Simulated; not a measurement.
## RbMgCl3 (P6_3/mmc) as a reference phase

A reference phase for chemical potentials: RbMgCl3 (P6_3/mmc).

Calculated with an electronic-structure code; plane-wave PAW DFT, PBEsol; relaxation of a reference phase for chemical potentials; PAW set soft_1.

## 1. Starting point

It takes space group P6_3/mmc (No. 194, hexagonal). The conventional cell has a = 7.095 Å, b = 7.095 Å, c = 11.869 Å, α = 90.00°, β = 90.00°, γ = 120.00°. Rb has 12 Cl at 3.55 to 3.66 Å nearest. Nearest to Rb lie 12 Cl at 3.55 to 3.61 Å. Mg has 6 Cl at 2.48 to 2.51 Å nearest. Cl has 2 Mg at 2.48 Å and 4 Rb at 3.55 to 3.61 Å nearest. Nearest to Cl lie 2 Mg at 2.51 Å and 4 Rb at 3.55 to 3.66 Å. Farther neighbours and most contacts between anions are not listed.

## 2. Reference phase

Cell and atoms are relaxed together, until forces and stress fall under their thresholds.

The input, pbesol/input.yaml:

```yaml
crystal:
  lattice:
    - [7.0953988, 0.0, 0.0]
    - [-3.5476994, 6.1447956, 0.0]
    - [0.0, 0.0, 11.8694979]
  atoms:
    - { symbol: Rb, position: [0.0, 0.0, 0.0] }
    - { symbol: Rb, position: [0.0, 0.0, 0.5] }
    - { symbol: Rb, position: [0.33333333, 0.66666667, 0.75] }
    - { symbol: Rb, position: [0.66666667, 0.33333333, 0.25] }
    - { symbol: Mg, position: [0.33333333, 0.66666667, 0.11820975] }
    - { symbol: Mg, position: [0.66666667, 0.33333333, 0.61820975] }
    - { symbol: Mg, position: [0.66666667, 0.33333333, 0.88179025] }
    - { symbol: Mg, position: [0.33333333, 0.66666667, 0.38179025] }
    - { symbol: Cl, position: [0.5, 0.0, 0.0] }
    - { symbol: Cl, position: [0.5, 0.5, 0.5] }
    - { symbol: Cl, position: [0.0, 0.5, 0.5] }
    - { symbol: Cl, position: [0.0, 0.5, 0.0] }
    - { symbol: Cl, position: [0.5, 0.5, 0.0] }
    - { symbol: Cl, position: [0.5, 0.0, 0.5] }
    - { symbol: Cl, position: [0.17406679, 0.34813358, 0.25] }
    - { symbol: Cl, position: [0.82593321, 0.17406679, 0.75] }
    - { symbol: Cl, position: [0.34813358, 0.17406679, 0.75] }
    - { symbol: Cl, position: [0.65186642, 0.82593321, 0.25] }
    - { symbol: Cl, position: [0.17406679, 0.82593321, 0.25] }
    - { symbol: Cl, position: [0.82593321, 0.65186642, 0.75] }
basis:
  ecutwfc: 420
  xc_grid: 2
hamiltonian:
  xc: pbesol
  pseudopotentials: { kind: paw, paw: { folder: soft_1 }, xc_functional: pbe }
kpoints:
  mp_grid: { grid: [5, 5, 3] }
scf:
  occupations: { method: fermi_dirac, width: 0.01 }
  max_iter: 150
output:
  forces: true
  stress: true
relax:
  f_tol: 0.01
  max_steps: 60
  cell: {}
checkpoint:
  write: "../pbesol.run"
  compress: false
  write_wavefunctions: false
  write_every: 100000
```

Command:

```sh
dft run input.yaml --threads 4 --pin off --max-ram 7536MiB --backend cpu --events-out ev --progress --plain --runs-dir out
```

Numbers of over 12 decimals in the logs are rounded to 6 here.

The program printed:

```text
[... repeated set-up lines and file paths are left out, and long positions are rounded to six places ...]
Engine: dft, aarch64-unknown-linux-gnu
Pseudopotentials: kind: paw
Pseudopotential: Rb, paw, valence charge 9, recommended cutoff 420 eV (normal), soft_1/Rb.paw
Pseudopotential: Mg, paw, valence charge 10, recommended cutoff 420 eV (normal), soft_1/Mg.paw
Pseudopotential: Cl, paw, valence charge 7, recommended cutoff 420 eV (normal), soft_1/Cl.paw
Functional definition: PBEsol
  exchange = pbesol_x
  correlation = pbesol_c
Crystal: 20 atoms, lattice volume = 517.507 Å³
Basis set: ecut = 420 eV, 10065 PW (Γ), exchange–correlation on 96×96×160 points (8 copies of the dense FFT grid, shifted against one another)
Bands: 100, of which v1, the nominal top of the filled ones, is band 80 counted from 1 (79 counted from 0)
Symmetry: 24 space group operations
Space group: P63/mmc (ITA 194), of the structure as read, at distance tolerance 8.0e-5 Å
k-points: 10 of 75
Non-local potential: Rb, projectors of the file, l = 0: 3, l = 1: 2, l = 2: 2
Non-local potential: Mg, projectors of the file, l = 0: 3, l = 1: 2, l = 2: 1
Non-local potential: Cl, projectors of the file, l = 0: 2, l = 1: 2, l = 2: 1
PAW form: soft (Blöchl's): semilocal exchange-correlation on the pseudo side does not see the compensation charge
PAW frozen core: Rb, regenerated for the run's functional, and the local potential with it (the file was generated under x = pbe(κ = 0.804, μ = 0.219515), c = pbe(β = 0.066725))
PAW frozen core: Mg, regenerated for the run's functional, and the local potential with it (the file was generated under x = pbe(κ = 0.804, μ = 0.219515), c = pbe(β = 0.066725))
PAW frozen core: Cl, regenerated for the run's functional, and the local potential with it (the file was generated under x = pbe(κ = 0.804, μ = 0.219515), c = pbe(β = 0.066725))
PAW one-centre angular grid: Rb, 110 points (default); XC on 64 Gauss nodes
PAW one-centre angular grid: Mg, 110 points (default); XC on 64 Gauss nodes
PAW one-centre angular grid: Cl, 110 points (default); XC on 64 Gauss nodes
Initial density: superposition of atomic densities (chi_scale 0.1, normalization cell, long waves kept (reshape's long-wave potential 0.00 eV rms))
Initial wavefunctions: pseudopotential atomic-orbital guess
Functional: x = pbesol(κ = 0.804, μ = 0.123457), c = pbesol(β = 0.046)
SCF iter   1: F=—  HF=-33289.961111 eV  |F-HF|=—  |Δ(HF+E_count)|=         —  Δρ=4.21e-2  dr2=1.24e1  ethr=3.10e-3  ⟨swp⟩=8.6  Hψ=5091  notcnv=0  defer=44
preconditioner: auto → Resta (q_TF=auto, 2.243 Å⁻¹)  ε∞=3.1  [insulator: Δε(μ)=3.842 eV  Ē_g=12.325 eV  σ=0.010 eV  W_gap=1.00  n_scr=98 (ndim 8)  ℏωp=17.9 eV  f_vac=0.000  D(μ)=0.00/eV (n_scr^D=0)  ε∞_Penn≈3.1]
SCF iter   2: F=—  HF=-33285.670650 eV  |F-HF|=—  |Δ(HF+E_count)|=    4.29e0  Δρ=1.72e-2  dr2=2.51e0  ethr=3.10e-3  ⟨swp⟩=3.0  Hψ=2020  notcnv=0  defer=142
SCF iter   3: F=—  HF=-33284.701625 eV  |F-HF|=—  |Δ(HF+E_count)|=   9.69e-1  Δρ=4.92e-3  dr2=2.07e-1  ethr=1.57e-3  ⟨swp⟩=3.9  Hψ=1627  notcnv=0  defer=142
SCF iter   4: F=—  HF=-33284.661163 eV  |F-HF|=—  |Δ(HF+E_count)|=   4.05e-2  Δρ=1.36e-3  dr2=1.18e-2  ethr=1.30e-4  ⟨swp⟩=4.6  Hψ=1622  notcnv=0  defer=142
SCF iter   5: F=—  HF=-33284.662001 eV  |F-HF|=—  |Δ(HF+E_count)|=   8.38e-4  Δρ=2.59e-4  dr2=3.54e-4  ethr=7.38e-6  ⟨swp⟩=4.4  Hψ=1733  notcnv=0  defer=144
SCF iter   6: F=—  HF=-33284.662439 eV  |F-HF|=—  |Δ(HF+E_count)|=   4.38e-4  Δρ=5.32e-5  dr2=1.46e-5  ethr=2.21e-7  ⟨swp⟩=2.1  Hψ=1673  notcnv=0  defer=144
SCF iter   7: F=—  HF=-33284.662812 eV  |F-HF|=—  |Δ(HF+E_count)|=   3.73e-4  Δρ=1.47e-5  dr2=1.43e-6  ethr=9.10e-9  ⟨swp⟩=2.0  Hψ=1758  notcnv=0  defer=144
SCF iter   8: F=-33284.662813 eV  HF=-33284.662813 eV  |F-HF|=3.76e-8  |Δ(HF+E_count)|=   1.12e-6  Δρ=3.46e-6  dr2=9.28e-8  ethr=6.25e-11  ⟨swp⟩=4.0  Hψ=4535  notcnv=0
SCF 1 converged in 8 iterations: F = -33284.662813 eV  dr2 = 9.28e-8
  greatest PAW one-centre occupation: 1.000 electrons in one spin orbital (limit 2), on the Mg atom at site 7 (counted from 0), in its partial waves of l = 0
relax step   1: F+E_penalty+E_count = -33284.66281306 eV  Δ(F+E_penalty+E_count) = +0.000e0 eV  max|allowed force component| = 4.713e-2 eV/Å  Δτ_max = 0.0000 Å  P = -0.464 GPa  Ω = 517.507 Å³  (8 SCF iters, dr2 threshold 1.00e-7 eV, accepted)
[... the SCF cycles and remarks between the steps are left out from here to the last step ...]
relax step   2: F+E_penalty+E_count = -33284.67299715 eV  Δ(F+E_penalty+E_count) = -1.018e-2 eV  max|allowed force component| = 2.583e-2 eV/Å  Δτ_max = 0.0059 Å  P = -0.195 GPa  Ω = 512.165 Å³  energy of the carried Pulay correction = +1.752e-4 eV  (5 SCF iters, dr2 threshold 5.56e-7 eV, accepted)
relax step   3: F+E_penalty+E_count = -33284.67483253 eV  Δ(F+E_penalty+E_count) = -1.835e-3 eV  max|allowed force component| = 2.204e-2 eV/Å  Δτ_max = 0.0019 Å  P = +0.032 GPa  Ω = 508.838 Å³  energy of the carried Pulay correction = +2.853e-4 eV  (5 SCF iters, dr2 threshold 1.04e-7 eV, accepted)
relax step   4: F+E_penalty+E_count = -33284.67503992 eV  Δ(F+E_penalty+E_count) = -2.074e-4 eV  max|allowed force component| = 6.531e-3 eV/Å  Δτ_max = 0.0045 Å  P = +0.005 GPa  Ω = 508.547 Å³  energy of the carried Pulay correction = +2.950e-4 eV  (5 SCF iters, dr2 threshold 3.04e-8 eV, accepted)
Initial wavefunctions: pseudopotential atomic-orbital guess (no wavefunctions were taken with the density)
iter 1 solved again at ethr=1.65e-6 eV; its pass at ethr=3.10e-3 eV (dr2=2.63e-3 eV) is discarded
SCF iter   1: F=—  HF=-33284.674577 eV  |F-HF|=—  |Δ(HF+E_count)|=         —  Δρ=9.26e-6  dr2=3.31e-7  ethr=1.65e-6  ⟨swp⟩=8.4  Hψ=8144  notcnv=0  defer=2
eigensolver tolerance schedule: the retry pair's looser diagonalisation over-reported the residual by 7953.58 of it (diagonalisation noise at an unbounded share of the residual, at the tolerance the schedule requests for it); [...]
SCF iter   2: F=—  HF=-33284.674743 eV  |F-HF|=—  |Δ(HF+E_count)|=   1.66e-4  Δρ=7.08e-6  dr2=2.19e-7  ethr=2.07e-10  ⟨swp⟩=4.2  Hψ=2987  notcnv=0  defer=1
SCF iter   3: F=—  HF=-33284.674743 eV  |F-HF|=—  |Δ(HF+E_count)|=   3.57e-8  Δρ=4.87e-6  dr2=7.58e-8  ethr=1.37e-10  ⟨swp⟩=1.9  Hψ=1211  notcnv=0  defer=1
SCF iter   4: F=—  HF=-33284.674743 eV  |F-HF|=—  |Δ(HF+E_count)|=   1.11e-8  Δρ=1.28e-6  dr2=1.50e-8  ethr=4.74e-11  ⟨swp⟩=3.4  Hψ=1965  notcnv=0  defer=1
SCF iter   5: F=—  HF=-33284.674743 eV  |F-HF|=—  |Δ(HF+E_count)|=   2.99e-9  Δρ=8.11e-7  dr2=5.60e-9  ethr=9.37e-12  ⟨swp⟩=1.5  Hψ=1106  notcnv=0  defer=1
SCF iter   6: F=—  HF=-33284.674743 eV  |F-HF|=—  |Δ(HF+E_count)|=   1.26e-9  Δρ=3.36e-7  dr2=8.10e-10  ethr=3.50e-12  ⟨swp⟩=2.0  Hψ=1335  notcnv=0  defer=1
SCF iter   7: F=-33284.674743 eV  HF=-33284.674743 eV  |F-HF|=1.24e-10  |Δ(HF+E_count)|=  2.18e-10  Δρ=1.17e-7  dr2=1.49e-10  ethr=1.00e-12  ⟨swp⟩=4.0  Hψ=3759  notcnv=0
SCF 5 converged in 7 iterations: F = -33284.674743 eV  dr2 = 1.49e-10
relax step   5: F+E_penalty+E_count = -33284.67474297 eV  Δ(F+E_penalty+E_count) = +2.970e-4 eV  max|allowed force component| = 6.536e-3 eV/Å  Δτ_max = 0.0000 Å  P = +0.005 GPa  Ω = 508.547 Å³  stress off target by 1.09e-2 GPa  SCF on the basis re-selected at this cell (its energy is not comparable with the rows above)  (7 SCF iters)
basis re-selected at this cell: Δ(F+E_penalty+E_count) = +2.970e-4 eV, ΔP = -0.000 GPa vs the last step (what re-selecting the basis moved, of the pressure what is left beyond the Pulay correction that the steps carried, after the strain that the cell walked [...]
SCF converged after 7 iterations
Free energy (F): -33284.674743 eV
Harris-Foulkes:  -33284.674743 eV  (|F-HF|=1.24e-10)
Internal energy: -33284.674743 eV  (E = F + TS)
E sigma→0 (E₀):  -33284.674743 eV
Fermi energy:    4.989533 eV
--- Per-component energies (eV) ---
  E_band       = -1962.213241
  E_kinetic    = 2847.761878
  E_local      = -12946.082051  (includes V_loc(G=0)·N_el)
  E_nonlocal   = 1916.538896
  E_hartree    = 4325.456110
  E_xc         = -1880.700827
  E_vxc        = -2053.454294  (∫ρ·V_xc dr)
  E_paw        = -19155.794318  (= ΣΔE_a)
  E_vpaw       = -377.891040  (= ΣTr[D̂ρ^β])
  E_aug_tail   = 0.000800  (compensation charges beyond the density's cutoff)
  E_ewald      = -8393.526551
  E_core_change = 1.671321  (= ΣΔE_core)
  E_smearing   = -0.000000  (= −TS)
  E_closure    = -0.000000  (closes the sum)
  Σ components = -33284.674743   (vs F -33284.674743, Δ=0.00e0)
--- Forces (eV/Å), atoms counted from 1 ---
  atom   1  Rb     0.00000000     0.00000000     0.00000000
  atom   2  Rb    -0.00000000     0.00000000     0.00000000
  atom   3  Rb     0.00000000    -0.00000000     0.00000000
  atom   4  Rb    -0.00000000     0.00000000    -0.00000000
  atom   5  Mg     0.00000000    -0.00000000    -0.00255569
  atom   6  Mg    -0.00000000     0.00000000    -0.00255569
  atom   7  Mg    -0.00000000     0.00000000     0.00255569
  atom   8  Mg    -0.00000000    -0.00000000     0.00255569
  atom   9  Cl    -0.00000000     0.00000000     0.00000000
  atom  10  Cl     0.00000000    -0.00000000    -0.00000000
  atom  11  Cl    -0.00000000    -0.00000000    -0.00000000
  atom  12  Cl     0.00000000     0.00000000    -0.00000000
  atom  13  Cl    -0.00000000     0.00000000     0.00000000
  atom  14  Cl    -0.00000000     0.00000000     0.00000000
  atom  15  Cl     0.00000000     0.00653577     0.00000000
  atom  16  Cl    -0.00566014     0.00326789    -0.00000000
  atom  17  Cl     0.00566014     0.00326789     0.00000000
  atom  18  Cl    -0.00566014    -0.00326789    -0.00000000
  atom  19  Cl     0.00566014    -0.00326789     0.00000000
  atom  20  Cl    -0.00000000    -0.00653577    -0.00000000
  max |Σ_I F_I| component: 1.30e-17 eV/Å
--- Stress (GPa, compression-positive) ---
        0.001989      -0.000000       0.000000
       -0.000000       0.001989       0.000000
        0.000000       0.000000       0.010929
  P = ⅓ Tr σ = 0.0050 GPa (0.050 kbar)
--- Relaxed structure (4 steps of the walk, 4 accepted, 1 SCFs on fresh bases) ---
  F+E_penalty+E_count = -33284.67474297 eV   max|allowed force component| = 6.536e-3 eV/Å   (the final SCF, on the basis selected at the relaxed cell)
  cell:  # Å, volume = 508.5467 Å³
    - [7.051301, 0, 0]
    - [-3.525650, 6.106606, 0]
    - [0, 0, 11.810321]
  atoms:
    - { symbol: Rb, position: [0, 0, 0] }
    - { symbol: Rb, position: [0, 0, 0.5] }
    - { symbol: Rb, position: [0.333333, 0.666667, 0.75] }
    - { symbol: Rb, position: [0.666667, 0.333333, 0.25] }
    - { symbol: Mg, position: [0.333333, 0.666667, 0.118629] }
    - { symbol: Mg, position: [0.666667, 0.333333, 0.618629] }
    - { symbol: Mg, position: [0.666667, 0.333333, 0.881371] }
    - { symbol: Mg, position: [0.333333, 0.666667, 0.381371] }
    - { symbol: Cl, position: [0.5, 0, 0] }
    - { symbol: Cl, position: [0.5, 0.5, 0.5] }
    - { symbol: Cl, position: [0, 0.5, 0.5] }
    - { symbol: Cl, position: [0, 0.5, 0] }
    - { symbol: Cl, position: [0.5, 0.5, 0] }
    - { symbol: Cl, position: [0.5, 0, 0.5] }
    - { symbol: Cl, position: [0.173364, 0.346727, 0.25] }
    - { symbol: Cl, position: [0.826636, 0.173364, 0.75] }
    - { symbol: Cl, position: [0.346727, 0.173364, 0.75] }
    - { symbol: Cl, position: [0.653273, 0.826636, 0.25] }
    - { symbol: Cl, position: [0.173364, 0.826636, 0.25] }
    - { symbol: Cl, position: [0.826636, 0.653273, 0.75] }
```

Elapsed: 30 s, on 4 threads of Arm Neoverse V2, shared host; peak memory 1.4 GiB.

The steps of the relaxation:

```
step  energy less that of the first step (eV)  largest force component (eV/Å)  pressure (GPa)  volume (Å³)
   1                                   0.0000                          0.0471           -0.46       517.51
   2                                  -0.0102                          0.0258           -0.20       512.17
   3                                  -0.0120                          0.0220            0.03       508.84
   4                                  -0.0122                          0.0065            0.00       508.55
  5*                                  -0.0119                          0.0065            0.00       508.55
```

Relaxation steps marked * repeat the geometry before them on a plane-wave basis chosen anew for their cell, so energy and pressure can jump there.

Forces are held to the 24 operations that the run works with; a distortion that breaks them can't arise in this run.

| conventional cell, symmetrised | before | after | change |
| --- | --- | --- | --- |
| a (Å) | 7.095 | 7.051 | -0.6 % |
| b (Å) | 7.095 | 7.051 | -0.6 % |
| c (Å) | 11.869 | 11.810 | -0.5 % |
| volume (Å³/atom) | 25.88 | 25.43 | -1.7 % |

Final coordinates:

```xyz
20
Lattice="7.0513 0.0000 0.0000 -3.5257 6.1066 0.0000 0.0000 0.0000 11.8103" Properties=species:S:1:pos:R:3 pbc="T T T"
Rb    0.0000    0.0000    0.0000
Rb    0.0000    0.0000    5.9052
Rb    0.0000    4.0711    8.8577
Rb    3.5257    2.0355    2.9526
Mg    0.0000    4.0711    1.4010
Mg    3.5257    2.0355    7.3062
Mg    3.5257    2.0355   10.4093
Mg    0.0000    4.0711    4.5041
Cl    3.5257    0.0000    0.0000
Cl    1.7628    3.0533    5.9052
Cl   -1.7628    3.0533    5.9052
Cl   -1.7628    3.0533    0.0000
Cl    1.7628    3.0533    0.0000
Cl    3.5257    0.0000    5.9052
Cl    0.0000    2.1173    2.9526
Cl    5.2176    1.0587    8.8577
Cl    1.8337    1.0587    8.8577
Cl    1.6920    5.0479    2.9526
Cl   -1.6920    5.0479    2.9526
Cl    3.5257    3.9893    8.8577
```

This step gave:

| Item | Value |
| --- | --- |
| energy per atom on the program's zero | -1664.2337 eV |

The relaxation ends with a largest force component of 0.0065 eV/Å and a pressure of 0.00 GPa.

## 3. Summary of results

```yaml
formation_energy_from_rb_bcc_mg_hcp_and_cl_cl2_molecule: -1.994 eV/atom
volume_per_atom_start_and_end: 25.88 and 25.43 Å³
cell_vectors_at_the_end_lengths: 7.051, 7.051, 11.810 Å
```

What this shows: The cell shrank by 1.7 % in volume. From the first step to the last the energy fell by 0.012 eV, across changes of basis, and the largest move was 0.009 Å (Cl18 and 5 other atoms alike). The energy per atom is on the program's own zero and has a meaning only in differences between runs alike.

[Logs are printed without paths, hosts, clocks, repeated set-up lines and the standing remarks that a program may print on its own settings, such as how far it seeks lower states.]

[Elemental Th, Pa, Ac and Ra were run at their measured lattice, without relaxation.]

[Hosts, paths, dates, database ids (printed as entryN), source tags and the programs' standing remarks are cut or masked in the printed files.]
